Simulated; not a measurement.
# MgCr2S4: which magnetic order is lowest

Does MgCr2S4 prefer parallel or opposed moments?

Method: PBEsol; plane-wave spin-polarised DFT, collinear, default PAW files, self-consistent single point.

In doubt: warnings of the run leave room for a lower electronic state (step 3), so energies may not be the lowest and differences between runs may mislead.

## (1) The structure

The structure is trigonal, space group P-3m1 (No. 164). Conventional cell: a = 3.508 Å, b = 3.508 Å, c = 12.079 Å, α = 90.00°, β = 90.00°, γ = 120.00°. Nearest to Mg lie 6 S at 2.57 Å. Nearest to Cr lie 6 S at 2.35 to 2.55 Å. S has 3 Cr at 2.35 Å nearest. S has 3 Cr at 2.55 Å and 3 Mg at 2.57 Å nearest. Farther neighbours and most contacts between anions are not listed.

## (2) Run 1 (ferro ++)

The first start has every moment pointing the same way.

input.yaml reads:

```yaml
crystal:
  lattice:
    - [3.5081081598, 0.0, 0.0]
    - [-1.7540540799, 3.0381107856, 0.0]
    - [0.0, 0.0, 12.0789360002]
  atoms:
    - { symbol: Mg, position: [0.0, 0.0, 0.5] }
    - { symbol: Cr, position: [0.0, 0.0, 0.759692], spin: 3.0 }
    - { symbol: Cr, position: [0.0, 0.0, 0.240308], spin: 3.0 }
    - { symbol: S, position: [0.33333333, 0.66666667, 0.141603] }
    - { symbol: S, position: [0.33333333, 0.66666667, 0.631115] }
    - { symbol: S, position: [0.66666667, 0.33333333, 0.858397] }
    - { symbol: S, position: [0.66666667, 0.33333333, 0.368885] }
magnetization:
  spin_polarized: true
kpoints:
  mp_grid: { grid: [8, 8, 2] }
hamiltonian:
  xc: pbesol
scf:
  occupations: { method: fermi_dirac, width: 0.1 }
checkpoint:
  write: ground.run
  compress: false
  write_wavefunctions: false
  write_every: 100000
```

Launch:

```bash
> dft run input.yaml --threads 4 --pin off --max-ram 8192MiB --backend cpu --events-out ev --progress --plain --runs-dir out
```

Numbers of over 12 decimals in the logs are rounded to 6 here.

Output:

```text
Engine: dft, aarch64-unknown-linux-gnu
Pseudopotentials: kind: paw
Pseudopotential: Mg, paw, valence charge 10, recommended cutoff 420 eV (normal), Mg.paw
Pseudopotential: Cr, paw, valence charge 14, recommended cutoff 420 eV (normal), Cr.paw
Pseudopotential: S, paw, valence charge 6, recommended cutoff 420 eV (normal), S.paw
Functional definition: PBEsol
  exchange = pbesol_x
  correlation = pbesol_c
Crystal: 7 atoms, lattice volume = 128.738 Å³
Basis set: ecut = 420 eV, 2507 PW (Γ)
Bands: 41, of which v1, the nominal top of the filled ones, is band 31 counted from 1 (30 counted from 0)
Symmetry: 12 space group operations
Space group: P-3m1 (ITA 164), of the structure as read, at distance tolerance 5.0e-5 Å
Magnetic group: BNS 164.85 (UNI 1315), of the structure as read, at distance tolerance 5.0e-5 Å
k-points: 20 of 128
Non-local potential: Mg, projectors of the file, l = 0: 3, l = 1: 2, l = 2: 1
Non-local potential: Cr, projectors of the file, l = 0: 3, l = 1: 2, l = 2: 3, l = 3: 1
Non-local potential: S, projectors of the file, l = 0: 2, l = 1: 2, l = 2: 2
PAW form: soft (Blöchl's): semilocal exchange-correlation on the pseudo side does not see the compensation charge
PAW frozen core: Mg, regenerated for the run's functional, and the local potential with it (the file was generated under x = pbe(κ = 0.804, μ = 0.219515), c = pbe(β = 0.066725))
PAW frozen core: Cr, regenerated for the run's functional, and the local potential with it (the file was generated under x = pbe(κ = 0.804, μ = 0.219515), c = pbe(β = 0.066725))
PAW frozen core: S, regenerated for the run's functional, and the local potential with it (the file was generated under x = pbe(κ = 0.804, μ = 0.219515), c = pbe(β = 0.066725))
PAW one-centre angular grid: Mg, 110 points (default); XC on 64 Gauss nodes
PAW one-centre angular grid: Cr, 590 points (default); XC on 64 Gauss nodes
PAW one-centre angular grid: S, 110 points (default); XC on 64 Gauss nodes
Initial density: superposition of atomic densities (chi_scale 0.1, normalization cell, long waves 31 % of neutral atoms (reshape's long-wave potential 1.31 eV rms, cloud 2.46 Å wide))
Starting moments: Σ|m| = 6 μB on 2 of 7 sites
Initial wavefunctions: pseudopotential atomic-orbital guess
Functional: x = pbesol(κ = 0.804, μ = 0.123457), c = pbesol(β = 0.046)
SCF iter   1: F=—  HF=-12157.074284 eV  |F-HF|=—  |Δ(HF+E_count)|=         —  Δρ=2.98e-2 (↑2.49e-2 ↓2.98e-2)  dr2=7.07e0  dr2_m=3.16e-1  M=5.966 μB ∫|m|=6.416 μB  β_m=0.30  ethr=3.10e-3  ⟨swp⟩=7.5  Hψ=7449  notcnv=0
Mixer restart at iter 1: flushing history
preconditioner: auto → Kerker (q_TF=auto, 2.415 Å⁻¹)  [metal: Δε(μ)=0.158 eV  Ē_g=7.893 eV  σ=0.100 eV  W_gap=0.36  n_scr=38 (ndim 8)  ℏωp=20.2 eV  f_vac=0.036  D(μ)=0.88/eV (n_scr^D=4)]
spin=Collinear: Kerker preconditioning applied to the charge; magnetization (m = ρ↑ − ρ↓) channel mixes plain (no charge-response kernel on spin).
SCF iter   2: F=—  HF=-12156.572409 eV  |F-HF|=—  |Δ(HF+E_count)|=   5.02e-1  Δρ=2.21e-2 (↑1.96e-2 ↓2.21e-2)  dr2=4.68e0  dr2_m=2.41e-1  M=5.986 μB ∫|m|=6.514 μB  β_m=0.65  ethr=3.10e-3  ⟨swp⟩=2.0  Hψ=2334  notcnv=0  defer=5
preconditioner: auto → Resta (q_TF=auto, 2.415 Å⁻¹)  ε∞=7.6  [insulator: Δε(μ)=0.255 eV  Ē_g=7.852 eV  σ=0.100 eV  W_gap=0.54  n_scr=38 (ndim 8)  ℏωp=20.2 eV  f_vac=0.030  D(μ)=0.67/eV (n_scr^D=2)  ε∞_Penn≈7.6]
spin=Collinear: Resta preconditioning applied to the charge; magnetization (m = ρ↑ − ρ↓) channel mixes plain (no charge-response kernel on spin).
SCF iter   3: F=—  HF=-12155.929974 eV  |F-HF|=—  |Δ(HF+E_count)|=   6.42e-1  Δρ=1.00e-2 (↑1.00e-2 ↓6.07e-3)  dr2=3.65e-1  dr2_m=8.84e-3  M=5.996 μB ∫|m|=6.609 μB  β_m=0.59  ethr=3.10e-3  ⟨swp⟩=3.3  Hψ=2745  notcnv=0  defer=5
SCF iter   4: F=—  HF=-12155.890757 eV  |F-HF|=—  |Δ(HF+E_count)|=   3.92e-2  Δρ=3.13e-3 (↑3.13e-3 ↓2.38e-3)  dr2=9.17e-2  dr2_m=1.19e-3  M=5.998 μB ∫|m|=6.684 μB  β_m=0.73  ethr=5.89e-4  ⟨swp⟩=2.8  Hψ=3232  notcnv=0  defer=4
SCF iter   5: F=—  HF=-12155.875171 eV  |F-HF|=—  |Δ(HF+E_count)|=         —  Δρ=8.41e-4 (↑8.41e-4 ↓7.85e-4)  dr2=1.32e-2  dr2_m=5.30e-5  M=5.997 μB ∫|m|=6.667 μB  β_m=0.73  ethr=1.48e-4  ⟨swp⟩=2.0  Hψ=2245  notcnv=0  defer=4
SCF iter   6: F=—  HF=-12155.876429 eV  |F-HF|=—  |Δ(HF+E_count)|=   1.26e-3  Δρ=4.70e-4 (↑4.70e-4 ↓4.30e-4)  dr2=2.73e-3  dr2_m=6.47e-6  M=5.997 μB ∫|m|=6.662 μB  β_m=0.86  ethr=2.13e-5  ⟨swp⟩=2.0  Hψ=1863  notcnv=0  defer=4
SCF iter   7: F=—  HF=-12155.878051 eV  |F-HF|=—  |Δ(HF+E_count)|=   1.62e-3  Δρ=2.95e-4 (↑2.95e-4 ↓1.83e-4)  dr2=3.55e-4  dr2_m=6.09e-6  M=5.997 μB ∫|m|=6.659 μB  β_m=0.93  ethr=4.41e-6  ⟨swp⟩=2.0  Hψ=2320  notcnv=0  defer=4
SCF iter   8: F=—  HF=-12155.878310 eV  |F-HF|=—  |Δ(HF+E_count)|=   2.59e-4  Δρ=4.82e-5 (↑4.35e-5 ↓4.82e-5)  dr2=2.05e-5  dr2_m=2.10e-7  M=5.997 μB ∫|m|=6.661 μB  β_m=0.97  ethr=5.72e-7  ⟨swp⟩=2.1  Hψ=2399  notcnv=0  defer=4
SCF iter   9: F=—  HF=-12155.878337 eV  |F-HF|=—  |Δ(HF+E_count)|=   2.66e-5  Δρ=2.93e-5 (↑2.93e-5 ↓1.88e-5)  dr2=4.07e-6  dr2_m=5.95e-8  M=5.997 μB ∫|m|=6.661 μB  β_m=0.95  ethr=3.30e-8  ⟨swp⟩=2.0  Hψ=2903  notcnv=0  defer=4
SCF iter  10: F=—  HF=-12155.878339 eV  |F-HF|=—  |Δ(HF+E_count)|=   2.09e-6  Δρ=1.20e-5 (↑1.20e-5 ↓7.55e-6)  dr2=6.62e-7  dr2_m=8.43e-9  M=5.997 μB ∫|m|=6.661 μB  β_m=0.98  ethr=6.57e-9  ⟨swp⟩=2.0  Hψ=2871  notcnv=0  defer=4
SCF iter  11: F=—  HF=-12155.878339 eV  |F-HF|=—  |Δ(HF+E_count)|=   3.60e-7  Δρ=2.48e-6 (↑2.48e-6 ↓1.38e-6)  dr2=1.77e-8  dr2_m=8.96e-10  M=5.997 μB ∫|m|=6.661 μB  β_m=0.99  ethr=1.07e-9  ⟨swp⟩=2.1  Hψ=2410  notcnv=0  defer=4
SCF iter  12: F=-12155.878339 eV  HF=-12155.878339 eV  |F-HF|=3.35e-8  |Δ(HF+E_count)|=   2.99e-8  Δρ=2.67e-6 (↑2.67e-6 ↓1.58e-6)  dr2=3.64e-8  dr2_m=4.01e-10  M=5.997 μB ∫|m|=6.661 μB  ethr=2.85e-11  ⟨swp⟩=1.0  Hψ=4214  notcnv=0
SCF 1 converged in 12 iterations: F = -12155.878339 eV  dr2 = 3.64e-8
  greatest PAW one-centre occupation: 1.000 electrons in one spin orbital (limit 2), on the Mg atom at site 0 (counted from 0), in its partial waves of l = 0
SCF converged after 12 iterations
Magnetization: 5.9972 μB (33.9986 up, 28.0014 down)
Absolute magnetization: 6.6600 μB (∫|ρ↑−ρ↓|, with the PAW one-centre terms)
Spin contamination: 0.1529 ħ² per cell (⟨S²⟩ above its minimum at these occupations)
Per-site moments (μB) at R_I (Å): [(0.00671953, 1.060572), (2.674651, 0.969484), (2.674651, 0.969484), (-0.098631, 0.969484), (0.015124, 1.052830), (-0.098631, 0.969484), (0.015124, 1.052830)]
Free energy (F): -12155.878339 eV
Harris-Foulkes:  -12155.878339 eV  (|F-HF|=3.35e-8)
Internal energy: -12155.869236 eV  (E = F + TS)
E sigma→0 (E₀):  -12155.873787 eV
Entropy (-TS):   -0.009103 eV (-1.300 meV/atom)
Fermi energy:    8.302949 eV
--- Per-component energies (eV) ---
  E_band       = -902.020152
  E_kinetic    = 1185.661818
  E_local      = -7094.704318  (includes V_loc(G=0)·N_el)
  E_nonlocal   = 376.913799
  E_hartree    = 2949.548812
  E_xc         = -688.555926
  E_vxc        = -739.325861  (∫ρ·V_xc dr)
  E_paw        = -4956.800472  (= ΣΔE_a)
  E_vpaw       = -529.680195  (= ΣTr[D̂ρ^β])
  E_aug_tail   = 0.000729  (compensation charges beyond the density's cutoff)
  E_ewald      = -3928.560336
  E_core_change = 0.626659  (= ΣΔE_core)
  E_smearing   = -0.009103  (= −TS)
  E_closure    = -0.000000  (closes the sum)
  Σ components = -12155.878339   (vs F -12155.878339, Δ=0.00e0)
```

Run time: 7.7 s. Hardware: 4 threads of Arm Neoverse V1, shared host; peak memory 0.53 GiB.

In the SCF lines HF is the Harris–Foulkes energy and dr2 the Hartree energy of the density residual, in eV; the loop may stop once dr2 is under the threshold and the program's other checks hold. Hψ counts applications of the Hamiltonian.

Site moment by atom:

```csv
atom,site moment (μB)
Mg1,0.01
Cr2,2.67
Cr3,2.67
S4,-0.10
S5,0.02
S6,-0.10
S7,0.02
```

The run ends ferromagnetic, with moments up to 2.67 μB.

## (3) Run 2 (antiferro q=(0,1/2,0) +−−+)

Wavevectors q are in fractions of the reciprocal vectors of the first cell as typed.

Now an order with opposed moments, at the same cutoff and smearing.

This order needs a doubled cell of 14 atoms.

input.yaml reads:

```yaml
crystal:
  lattice:
    - [3.5081081598, 0.0, 0.0]
    - [-3.5081081598, 6.0762215712, 0.0]
    - [0.0, 0.0, 12.0789360002]
  atoms:
    - { symbol: Mg, position: [0.0, 0.0, 0.5] }
    - { symbol: Mg, position: [0.0, 0.5, 0.5] }
    - { symbol: Cr, position: [0.0, 0.0, 0.759692], spin: 3.0 }
    - { symbol: Cr, position: [0.0, 0.5, 0.759692], spin: -3.0 }
    - { symbol: Cr, position: [0.0, 0.0, 0.240308], spin: -3.0 }
    - { symbol: Cr, position: [0.0, 0.5, 0.240308], spin: 3.0 }
    - { symbol: S, position: [0.33333333, 0.333333335, 0.141603] }
    - { symbol: S, position: [0.33333333, 0.833333335, 0.141603] }
    - { symbol: S, position: [0.33333333, 0.333333335, 0.631115] }
    - { symbol: S, position: [0.33333333, 0.833333335, 0.631115] }
    - { symbol: S, position: [0.66666667, 0.166666665, 0.858397] }
    - { symbol: S, position: [0.66666667, 0.666666665, 0.858397] }
    - { symbol: S, position: [0.66666667, 0.166666665, 0.368885] }
    - { symbol: S, position: [0.66666667, 0.666666665, 0.368885] }
magnetization:
  spin_polarized: true
kpoints:
  mp_grid: { grid: [8, 4, 2] }
hamiltonian:
  xc: pbesol
scf:
  occupations: { method: fermi_dirac, width: 0.1 }
checkpoint:
  write: ground.run
  compress: false
  write_wavefunctions: false
  write_every: 100000
```

Output:

```text
[...]
Crystal: 14 atoms, lattice volume = 257.475 Å³
Basis set: ecut = 420 eV, 5007 PW (Γ)
Bands: 82, of which v1, the nominal top of the filled ones, is band 62 counted from 1 (61 counted from 0)
Symmetry: 4 space group operations
[...]
k-points: 26 of 64
[...]
Starting moments: Σ|m| = 12 μB on 4 of 14 sites
Starting magnetic order: antiferromagnet; a translation exchanges its spin sublattices: spin-degenerate at every k-point
[...]
SCF iter   1: F=—  HF=-24313.714811 eV  |F-HF|=—  |Δ(HF+E_count)|=         —  Δρ=2.73e-2 (↑2.73e-2 ↓2.73e-2)  dr2=1.29e1  dr2_m=5.06e-1  M=0.000 μB ∫|m|=11.528 μB  β_m=0.30  ethr=3.10e-3  ⟨swp⟩=7.7  Hψ=9913  notcnv=0  defer=11
[...]
SCF iter  12: F=-24311.401535 eV  HF=-24311.401535 eV  |F-HF|=2.69e-8  |Δ(HF+E_count)|=   3.20e-8  Δρ=1.64e-6 (↑1.64e-6 ↓1.64e-6)  dr2=3.61e-8  dr2_m=4.41e-10  M=0.000 μB ∫|m|=12.384 μB  ethr=6.70e-11  ⟨swp⟩=1.0  Hψ=5008  notcnv=0
SCF 1 converged in 12 iterations: F = -24311.401535 eV  dr2 = 3.61e-8
[...]
WARN: an SCF from ferromagnetic starting moments (0.00, 0.00, 3.00, 3.00, 3.00, 3.00, 0.00, 0.00, 0.00, 0.00, 0.00, 0.00, 0.00, 0.00 Bohr magnetons, atom by atom) was not made, by what the run has read of turns of its moments that order reads lower: the deck asks for what bars it, or types moments that do (magnetization.spin_polarized, in the input reference, names some of the keys), or the run goes by scf.lower_state_search: light, the default, which as a rule tries one only behind a close that has lost an order of both signs, or on which an open d or half-filled 4f shell of a PAW file has lost a moment that was set nearer to Hund's than to what is left; [rest of the remark cut]
SCF converged after 12 iterations
Magnetization: 0.0000 μB (62.0000 up, 62.0000 down)
Absolute magnetization: 12.3830 μB (∫|ρ↑−ρ↓|, with the PAW one-centre terms)
[...]
Per-site moments (μB) at R_I (Å): [(-5.199881431886391e-16, 1.060572), (5.204448521330853e-16, 1.060572), (2.508909, 0.969484), (-2.508909, 0.969484), (-2.508909, 0.969484), (2.508909, 0.969484), (-0.031707, 0.969484), (0.031707, 0.969484), (-0.000517384, 1.052830), (0.000517384, 1.052830), (-0.031707, 0.969484), (0.031707, 0.969484), (-0.000517384, 1.052830), (0.000517384, 1.052830)]
Free energy (F): -24311.401535 eV
[...]
Internal energy: -24311.376069 eV  (E = F + TS)
E sigma→0 (E₀):  -24311.388802 eV
Entropy (-TS):   -0.025466 eV (-1.819 meV/atom)
Fermi energy:    8.093655 eV
[...]
```

Run time: 16 s. Hardware: 4 threads; peak memory 1.2 GiB; 63 s of CPU time.

Site moment by atom:

```csv
atom,site moment (μB)
Mg1,0.00
Mg2,0.00
Cr3,2.51
Cr4,-2.51
Cr5,-2.51
Cr6,2.51
S7,-0.03
S8,0.03
S9,0.00
S10,0.00
S11,-0.03
S12,0.03
S13,0.00
S14,0.00
```

The run ends antiferromagnetic, with moments up to 2.51 μB, 25.4 meV an atom above the first run in free energy.

## (4) Start 3: antiferro q=(0,0,1/2) +−−+

The density is converged from the given moments; the state reached depends on that start.

This order needs a doubled cell of 14 atoms.

This run holds the same structure in another cell (b 7.016 → 3.508 Å, c 12.079 → 24.158 Å).

input.yaml reads:

```yaml
crystal:
  lattice:
    - [3.5081081598, 0.0, 0.0]
    - [-1.7540540799, 3.0381107856, 0.0]
    - [0.0, 0.0, 24.1578720004]
  atoms:
    - { symbol: Mg, position: [0.0, 0.0, 0.25] }
    - { symbol: Mg, position: [0.0, 0.0, 0.75] }
    - { symbol: Cr, position: [0.0, 0.0, 0.379846], spin: 3.0 }
    - { symbol: Cr, position: [0.0, 0.0, 0.879846], spin: -3.0 }
    - { symbol: Cr, position: [0.0, 0.0, 0.120154], spin: -3.0 }
    - { symbol: Cr, position: [0.0, 0.0, 0.620154], spin: 3.0 }
    - { symbol: S, position: [0.33333333, 0.66666667, 0.0708015] }
    - { symbol: S, position: [0.33333333, 0.66666667, 0.5708015] }
    - { symbol: S, position: [0.33333333, 0.66666667, 0.3155575] }
    - { symbol: S, position: [0.33333333, 0.66666667, 0.8155575] }
    - { symbol: S, position: [0.66666667, 0.33333333, 0.4291985] }
    - { symbol: S, position: [0.66666667, 0.33333333, 0.9291985] }
    - { symbol: S, position: [0.66666667, 0.33333333, 0.1844425] }
    - { symbol: S, position: [0.66666667, 0.33333333, 0.6844425] }
magnetization:
  spin_polarized: true
kpoints:
  mp_grid: { grid: [8, 8, 1] }
hamiltonian:
  xc: pbesol
scf:
  occupations: { method: fermi_dirac, width: 0.1 }
checkpoint:
  write: ground.run
  compress: false
  write_wavefunctions: false
  write_every: 100000
```

Output:

```text
[...]
Crystal: 14 atoms, lattice volume = 257.475 Å³
Basis set: ecut = 420 eV, 4995 PW (Γ)
Bands: 82, of which v1, the nominal top of the filled ones, is band 62 counted from 1 (61 counted from 0)
Symmetry: 12 space group operations
[...]
k-points: 10 of 64
[...]
Starting moments: Σ|m| = 12 μB on 4 of 14 sites
[...]
Free energy (F): -24311.753866 eV
[...]
Internal energy: -24311.738479 eV  (E = F + TS)
E sigma→0 (E₀):  -24311.746172 eV
Entropy (-TS):   -0.015387 eV (-1.099 meV/atom)
Fermi energy:    8.321814 eV
[...]
[key lines of the parts left out:]
SCF converged after 12 iterations
Magnetization: 0.0000 μB (62.0000 up, 62.0000 down)
```

It took 7 s on 4 threads; peak memory 0.95 GiB.

Site moment by atom:

```csv
atom,site moment (μB)
Mg1,0.00
Mg2,0.00
Cr3,2.67
Cr4,-2.67
Cr5,-2.67
Cr6,2.67
S7,0.10
S8,-0.10
S9,0.01
S10,-0.01
S11,-0.10
S12,0.10
S13,-0.01
S14,0.01
```

The run ends antiferromagnetic, with moments up to 2.67 μB, 0.201 meV an atom above the first run in free energy.

## (5) Start 4: antiferro +−

The density is converged from the given moments; the state reached depends on that start.

input.yaml, the sections that differ from step 4:

```yaml
crystal:
  lattice:
    - [3.5081081598, 0.0, 0.0]
    - [-1.7540540799, 3.0381107856, 0.0]
    - [0.0, 0.0, 12.0789360002]
  atoms:
    - { symbol: Mg, position: [0.0, 0.0, 0.5] }
    - { symbol: Cr, position: [0.0, 0.0, 0.759692], spin: 3.0 }
    - { symbol: Cr, position: [0.0, 0.0, 0.240308], spin: -3.0 }
    - { symbol: S, position: [0.33333333, 0.66666667, 0.141603] }
    - { symbol: S, position: [0.33333333, 0.66666667, 0.631115] }
    - { symbol: S, position: [0.66666667, 0.33333333, 0.858397] }
    - { symbol: S, position: [0.66666667, 0.33333333, 0.368885] }
kpoints:
  mp_grid: { grid: [8, 8, 2] }
# magnetization, hamiltonian, scf, checkpoint: as in step 4
```

Output:

```text
[...]
Crystal: 7 atoms, lattice volume = 128.738 Å³
Basis set: ecut = 420 eV, 2507 PW (Γ)
Bands: 41, of which v1, the nominal top of the filled ones, is band 31 counted from 1 (30 counted from 0)
Symmetry: 6 space group operations
[...]
k-points: 20 of 128 (time reversal used)
[...]
Starting moments: Σ|m| = 6 μB on 2 of 7 sites
[...]
Per-site moments (μB) at R_I (Å): [(-1.0491759209367973e-8, 1.060572), (2.663777, 0.969484), (-2.663776, 0.969484), (0.097130, 0.969484), (0.012312, 1.052830), (-0.097131, 0.969484), (-0.012312, 1.052830)]
Free energy (F): -12155.875556 eV
[...]
Internal energy: -12155.870615 eV  (E = F + TS)
E sigma→0 (E₀):  -12155.873086 eV
Entropy (-TS):   -0.004941 eV (-0.706 meV/atom)
Fermi energy:    8.272588 eV
[...]
[key lines of the parts left out:]
SCF converged after 12 iterations
Magnetization: 0.0000 μB (31.0000 up, 31.0000 down)
```

It took 6.7 s on 4 threads; peak memory 0.51 GiB; 26 s of CPU time.

The run ends antiferromagnetic, with moments up to 2.66 μB, 0.398 meV an atom above the first run in free energy.

## (6) The states side by side

Lowest of the starts tried; no proof of the ground state. Ranking, by row:

```csv
typed order,final state,order kept,energy over the lowest (meV an atom),energy (meV a magnetic atom),largest moment (μB),net moment (μB a cell),atoms
ferro ++,ferromagnetic,yes,0,0,2.675,5.997,7
"antiferro q=(0,0,1/2) +--+",antiferromagnetic,yes,0.201,0.703,2.667,0,14
antiferro +-,antiferromagnetic,yes,0.398,1.392,2.664,0,7
"antiferro q=(0,1/2,0) +--+",antiferromagnetic,yes,25.37,88.79,2.509,0,14
```

## (7) Do the couplings give these energies?

Couplings from a run on the lowest state (constrained moments), the nearest shells, then any above a tenth of the largest J:

```csv
pair,distance (Å),mean J (meV),range within the shell (meV)
Cr–Cr,3.51,11.2,0
Cr–Cr,5.81,0.215,0
Cr–Cr,6.08,-0.120,0
Cr–Cr,6.27,-0.245,0
Cr–Cr,6.78,0.0541,0
Cr–Cr,7.02,-0.0882,0
Cr–Cr,7.19,0.222,0
Cr–Cr,8.40,-0.0358,0.067
```

With E = −Σ J e·e over ordered pairs, summed pair by pair out to 10.95 Å, the orders cost (meV a magnetic atom):

```csv
typed order,self-consistent,from the couplings
ferro ++,0.0,0.0
"antiferro q=(0,0,1/2) +--+",0.7,0.0
antiferro +-,1.4,0.8
"antiferro q=(0,1/2,0) +--+",88.8,87.4
```

## (8) Outcome

```
lowest state found                : ferromagnetic (typed ferro ++)
largest site moment in that state : 2.67 μB
net moment a cell in that state   : 6 μB
next state                        : antiferromagnetic, 0.703 meV a magnetic atom higher
```

In words: Of the runs that finished, the ferromagnetic state from the start «ferro ++» lies lowest, with moments up to 2.67 μB, 0.70 meV a magnetic atom below the next, an antiferromagnetic state. The two lowest states lie so close that the mesh, the functional or spin–orbit coupling could swap them. The couplings rank the orders otherwise than the self-consistent runs; why was not tested. These are free energies at a smearing of 0.1 eV; extrapolated to zero width the step to the next state is 0.351 meV a magnetic atom.

Caveats: Only 4 distinct collinear end states were compared; further patterns, canted and longer-period orders are not in the ranking. The cell is a computed entry of a database, at its computed volume; whether it is the phase that this substance takes at low temperature was not checked, so the results belong to this structure alone.

[Logs and program files are shortened in this print: banners, set-up blocks, solver, clock and traceback lines can be left out without a mark of their own.]

[Logs are printed without paths, hosts, clocks, repeated set-up lines and the standing remarks that a program may print on its own settings, such as how far it seeks lower states.]

[Hosts, paths, dates, database ids (printed as entryN), source tags and the programs' standing remarks are cut or masked in the printed files.]

[Where a cell is said to come from a database of computed structures, the database is the Materials Project.]
